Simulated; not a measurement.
# ZnSe (Stilleite): G0W0 against the exchange fraction of its start

How do the start's gap and the G0W0 gap of ZnSe (Stilleite) follow the exact-exchange fraction?

Method: G0W0 on a series of starts, plane waves, PAW.

**What was measured.**

- Gap 2.695 ± 0.003 eV: excitonic gap from free-exciton PL, not corrected for exciton binding; photoluminescence; 300 K; bulk crystal (Bridgman-grown crystal, polished and etched) (“Alloy Disordering Effects on the Thermal Conductivity and Energy Gap Temperature Dependence of Cd1−xZnxSe Ternary Crystals Grown by the Bridgman Method”, 2023, pmc:10253836).

Most raw output is cut from this account.

In doubt: masses and optical values from hybrid runs of this build are listed as unsure, which bears on the screening that GW takes from such a start.

### 1. Set-up

Symmetry: F-43m, No. 216, cubic system. The conventional cell has a = 5.668 Å, b = 5.668 Å, c = 5.668 Å, α = 90.00°, β = 90.00°, γ = 90.00°. Zn has 4 Se at 2.45 Å nearest. Se has 4 Zn at 2.45 Å nearest. Farther neighbours and most contacts between anions are not listed.

The cell and positions come from the Crystallography Open Database and are kept as given unless a step says otherwise.

### 2. Start PBE

Now the one-shot GW correction: screening in the RPA, then the self-energy of the levels asked for. This step takes PAW set soft_1 files.

This step: G0W0 on PBE, plane waves, PAW; PAW set soft_1.

File input.yaml:

```yaml
crystal:
  lattice:
    - [0.0, 2.8338, 2.8338]
    - [2.8338, 0.0, 2.8338]
    - [2.8338, 2.8338, 0.0]
  atoms:
    - { symbol: Zn, position: [0.0, 0.0, 0.0] }
    - { symbol: Se, position: [0.25, 0.25, 0.25] }
kpoints:
  mp_grid: { grid: [6, 6, 6] }
hamiltonian:
  xc: pbe
  pseudopotentials: { kind: paw, paw: { folder: soft_1 } }
scf:
  occupations: { method: fixed }
gw:
  n_empty_bands: 189
  ecut_chi: 150.0
  qp_bands: [v2, c2]
  qp_kpoints: band_edges
  screening: { model: contour_deformation }
```

The run is started by

```console
> dft run input.yaml --threads 3 --pin off --max-ram 92160MiB --backend cuda --events-out ev --progress --plain --runs-dir out --devices 1 --max-vram 13GiB
```

The job ended after 26 s (1 × NVIDIA H100 80GB HBM3 (shared by 6 runs) with 3 threads of AMD EPYC 7R13 (Zen 3), shared host; peak memory 1.2 GiB).

This step gave:

| Property | Result |
| --- | --- |
| bands summed | 203 |
| RPA ε∞ on this mesh (eigenvalues) | 8.531, 8.531, 8.531 |
| plane waves in the screening matrix | 181 |
| q-points in the mesh | 216 |
| G0W0 gap on the mesh | 2.381 eV |
| k of the valence top | 0, 0, 0 |
| k of the conduction bottom | 0, 0, 0 |
| starting gap on the mesh | 1.283 eV |
| Z at the valence top | 0.7633 |
| Z at the conduction bottom | 0.7916 |
| least direct G0W0 gap on the computed points | 2.381 eV |

The gap on the mesh goes from 1.28 eV to 2.38 eV, a correction of +1.10 eV. Between the two edge states, bare exchange in place of the xc potential would open the gap by 6.94 eV, and correlation takes back 5.85 eV.

### 3. Start PBE with 5 % exact exchange

The share of exact exchange in the start is moved, to follow start and result together. These starts are built on PBE, whatever the semilocal base run was.

This step: G0W0 on PBE (exact-exchange fraction 0.05), plane waves, PAW; PAW set soft_1.

input.yaml, as its differences from that of step 2:

```diff
@@ -11,3 +11,3 @@
 hamiltonian:
-  xc: pbe
+  xc: { exchange: pbe, correlation: pbe, exx: { coeff: 0.05 } }
   pseudopotentials: { kind: paw, paw: { folder: soft_1 } }
```

Wall time 59 s (1 × NVIDIA H100 80GB HBM3 (shared by 6 runs) with 3 threads); peak memory 1.4 GiB; 69 s of CPU time.

This step gave:

| Property | Result |
| --- | --- |
| bands summed | 203 |
| RPA ε∞ on this mesh (eigenvalues) | 7.256, 7.256, 7.256 |
| plane waves in the screening matrix | 181 |
| q-points in the mesh | 216 |
| G0W0 gap on the mesh | 2.554 eV |
| k of the valence top | 0, 0, 0 |
| k of the conduction bottom | 0, 0, 0 |
| starting gap on the mesh | 1.620 eV |
| Z at the valence top | 0.7763 |
| Z at the conduction bottom | 0.8037 |
| least direct G0W0 gap on the computed points | 2.554 eV |

Against the run with 6×6×6 mesh, 189 empty bands, screening to 150 eV, PAW set soft_1 files on PBE, the gap moves by +0.17 eV, while the start moved by +0.34 eV.

### 4. Start PBE with 15 % exact exchange

This step: G0W0 on PBE (exact-exchange fraction 0.15), plane waves, PAW; PAW set soft_1.

input.yaml, as its differences from that of step 3:

```diff
@@ -11,3 +11,3 @@
 hamiltonian:
-  xc: { exchange: pbe, correlation: pbe, exx: { coeff: 0.05 } }
+  xc: { exchange: pbe, correlation: pbe, exx: { coeff: 0.15 } }
   pseudopotentials: { kind: paw, paw: { folder: soft_1 } }
```

Run time: 68 s. Hardware: 1 × NVIDIA H100 80GB HBM3 (shared by 6 runs) with 3 threads; peak memory 1.4 GiB.

This step gave:

* bands summed: 203
* RPA ε∞ on this mesh (eigenvalues): 5.811, 5.811, 5.811
* plane waves in the screening matrix: 181
* G0W0 gap on the mesh: 2.860 eV
* k of the valence top: 0, 0, 0
* k of the conduction bottom: 0, 0, 0
* starting gap on the mesh: 2.315 eV
* least direct G0W0 gap on the computed points: 2.860 eV

Against the run with 6×6×6 mesh, 189 empty bands, screening to 150 eV, PAW set soft_1 files on PBE with 5 % exact exchange, the gap moves by +0.31 eV, while the start moved by +0.70 eV.

### 5. Start PBE with 20 % exact exchange

This step: G0W0 on PBE (exact-exchange fraction 0.2), plane waves, PAW; PAW set soft_1.

input.yaml, as its differences from that of step 4:

```diff
@@ -11,3 +11,3 @@
 hamiltonian:
-  xc: { exchange: pbe, correlation: pbe, exx: { coeff: 0.15 } }
+  xc: { exchange: pbe, correlation: pbe, exx: { coeff: 0.2 } }
   pseudopotentials: { kind: paw, paw: { folder: soft_1 } }
```

Wall time 70 s (1 × NVIDIA H100 80GB HBM3 (shared by 6 runs) with 3 threads); peak memory 1.4 GiB; 74 s of CPU time.

Numbers from this step:

```yaml
bands_summed: 203
rpa_eps_infinity_on_this_mesh_eigenvalues: 5.341, 5.341, 5.341
plane_waves_in_the_screening_matrix: 181
g0w0_gap_on_the_mesh: 3.004 eV
k_of_the_valence_top: 0, 0, 0
k_of_the_conduction_bottom: 0, 0, 0
starting_gap_on_the_mesh: 2.673 eV
least_direct_g0w0_gap_on_the_computed_points: 3.004 eV
```

Against the run with 6×6×6 mesh, 189 empty bands, screening to 150 eV, PAW set soft_1 files on PBE with 15 % exact exchange, the gap moves by +0.14 eV, while the start moved by +0.36 eV.

### 6. Start PBE with 60 % exact exchange

This step: G0W0 on PBE (exact-exchange fraction 0.6), plane waves, PAW; PAW set soft_1.

input.yaml, as its differences from that of step 5:

```diff
@@ -11,3 +11,3 @@
 hamiltonian:
-  xc: { exchange: pbe, correlation: pbe, exx: { coeff: 0.2 } }
+  xc: { exchange: pbe, correlation: pbe, exx: { coeff: 0.6 } }
   pseudopotentials: { kind: paw, paw: { folder: soft_1 } }
```

Elapsed: 80 s, on 1 × NVIDIA H100 80GB HBM3 (shared by 6 runs) with 3 threads; peak memory 1.5 GiB; 84 s of CPU time.

This step gave:

```yaml
bands_summed: 203
rpa_eps_infinity_on_this_mesh_eigenvalues: 3.477, 3.477, 3.477
plane_waves_in_the_screening_matrix: 181
g0w0_gap_on_the_mesh: 4.065 eV
k_of_the_valence_top: 0, 0, 0
k_of_the_conduction_bottom: 0, 0, 0
starting_gap_on_the_mesh: 5.704 eV
least_direct_g0w0_gap_on_the_computed_points: 4.065 eV
```

Against the run with 6×6×6 mesh, 189 empty bands, screening to 150 eV, PAW set soft_1 files on PBE with 20 % exact exchange, the gap moves by +1.06 eV, while the start moved by +3.03 eV.

### 7. Start PBE with 90 % exact exchange

This step: G0W0 on PBE (exact-exchange fraction 0.9), plane waves, PAW; PAW set soft_1.

input.yaml, as its differences from that of step 6:

```diff
@@ -11,3 +11,3 @@
 hamiltonian:
-  xc: { exchange: pbe, correlation: pbe, exx: { coeff: 0.6 } }
+  xc: { exchange: pbe, correlation: pbe, exx: { coeff: 0.9 } }
   pseudopotentials: { kind: paw, paw: { folder: soft_1 } }
```

Run time: 54 s. Hardware: 1 × NVIDIA H100 80GB HBM3 (shared by 6 runs) with 3 threads; peak memory 1.5 GiB.

Numbers from this step:

```
bands summed                                 : 203
RPA ε∞ on this mesh (eigenvalues)            : 2.868, 2.868, 2.868
plane waves in the screening matrix          : 181
G0W0 gap on the mesh                         : 4.772 eV
k of the valence top                         : 0, 0, 0
k of the conduction bottom                   : 0, 0, 0
starting gap on the mesh                     : 8.101 eV
least direct G0W0 gap on the computed points : 4.772 eV
```

Against the run with 6×6×6 mesh, 189 empty bands, screening to 150 eV, PAW set soft_1 files on PBE with 60 % exact exchange, the gap moves by +0.71 eV, while the start moved by +2.40 eV.

### 8. Start Hartree-Fock

This step: G0W0 on Hartree-Fock, plane waves, PAW; PAW set soft_1.

input.yaml, as its differences from that of step 7:

```diff
@@ -11,3 +11,3 @@
 hamiltonian:
-  xc: { exchange: pbe, correlation: pbe, exx: { coeff: 0.9 } }
+  xc: hf
   pseudopotentials: { kind: paw, paw: { folder: soft_1 } }
```

Elapsed: 39 s, on 1 × NVIDIA H100 80GB HBM3 (shared by 6 runs) with 3 threads; peak memory 1.5 GiB.

This step gave:

| Quantity | Value |
| --- | --- |
| bands summed | 203 |
| RPA ε∞ on this mesh (eigenvalues) | 2.703, 2.703, 2.703 |
| plane waves in the screening matrix | 181 |
| G0W0 gap on the mesh | 4.956 eV |
| k of the valence top | 0, 0, 0 |
| k of the conduction bottom | 0, 0, 0 |
| starting gap on the mesh | 8.990 eV |
| least direct G0W0 gap on the computed points | 4.956 eV |

Against the run with 6×6×6 mesh, 189 empty bands, screening to 150 eV, PAW set soft_1 files on PBE with 90 % exact exchange, the gap moves by +0.18 eV, while the start moved by +0.89 eV.

### 9. The series

All with 6×6×6 mesh, 189 empty bands, screening to 150 eV, PAW set soft_1 files. The hybrids mix exact exchange into PBE; the row at zero is PBE, and that at one is Hartree-Fock, without correlation. Times are wall times on 1 × NVIDIA H100 80GB HBM3 (shared by 6 runs) with 3 threads of AMD EPYC 7R13 (Zen 3), shared host, good to a factor of about two.

```
exact-exchange fraction  starting gap (eV)  G0W0 gap (eV)  shift (eV)  mean RPA ε∞  time
                      0               1.28           2.38       +1.10         8.53  26 s
                   0.05               1.62           2.55       +0.93         7.26  59 s
                   0.15               2.32           2.86       +0.54         5.81  68 s
                    0.2               2.67           3.00       +0.33         5.34  70 s
                    0.6               5.70           4.06       −1.64         3.48  80 s
                    0.9               8.10           4.77       −3.33         2.87  54 s
                      1               8.99           4.96       −4.03         2.70  39 s
```

How the two edges are built up, in eV (the quasiparticle level is the starting level plus Σx plus Σc less Vxc):

```
         run               edge  start      Σx     Σc     Vxc     Z    QP
         PBE        valence top   6.54  -21.81   2.10  -18.89  0.76  5.72
         PBE  conduction bottom   7.83   -9.81  -3.75  -13.83  0.79  8.10
Hartree-Fock        valence top   3.74  -19.55   1.10  -19.52  0.89  4.82
Hartree-Fock  conduction bottom  12.73   -7.75  -2.99   -7.78  0.90  9.77
```

For a hybrid start, Vxc holds its share of exact exchange.

### 10. Summary of results

```
PBE                          : start 1.28 eV, G0W0 2.38 eV
PBE with 5 % exact exchange  : start 1.62 eV, G0W0 2.55 eV
PBE with 15 % exact exchange : start 2.32 eV, G0W0 2.86 eV
PBE with 20 % exact exchange : start 2.67 eV, G0W0 3.00 eV
PBE with 60 % exact exchange : start 5.70 eV, G0W0 4.06 eV
PBE with 90 % exact exchange : start 8.10 eV, G0W0 4.77 eV
Hartree-Fock                 : start 8.99 eV, G0W0 4.96 eV
known limits                 : not at the basis limit; no spin-orbit coupling
```

What this shows: From 0 to 1 the starting gap changes by +7.71 eV and the G0W0 gap by +2.58 eV, while the mean ε∞ goes from 8.53 to 2.70. Against experiment, by G0W0@PBE: the direct gap of 2.38 eV lies −0.31 eV from the measured 2.695 ± 0.003 eV (exciton, 300 K, 2023). An exciton line or allowed optical edge lies below the quasiparticle gap by the binding energy; a forbidden edge can push the onset above it. The fundamental gap at the top of the series is 4.96 eV. These are gaps on a coarse mesh. The calculation has static nuclei and no excitons; a measured gap holds zero-point and thermal motion, which mostly lowers it. Against the values above the computed gap that would widen the miss. Too strong a screening could explain it: the start's gap is only 1.28 eV, and one shot does not repair that. Bands and cutoff are finite, so the gap is not at the basis limit. The miss can reach some tenths of an eV and take either sign; the mesh is an error of its own. The program warns that the mesh is coarse for exact exchange, which bears on the hybrid start's gap. The many-body steps are scalar-relativistic: spin-orbit coupling is not in them.

[Paths, hosts, dates, memory and timing lines, banners, echoed tables and standing remarks are left out of the program output.]

[Logs are printed without paths, hosts, clocks, repeated set-up lines and the standing remarks that a program may print on its own settings, such as how far it seeks lower states.]

[Runs of the session that timed out or met a known fault of the program may be left out.]

[Cells called generated may have been cut or substituted from an entry of the Crystallography Open Database or the Materials Project.]

[Hosts, paths, dates, database ids (printed as entryN), source tags and the programs' standing remarks are cut or masked in the printed files.]
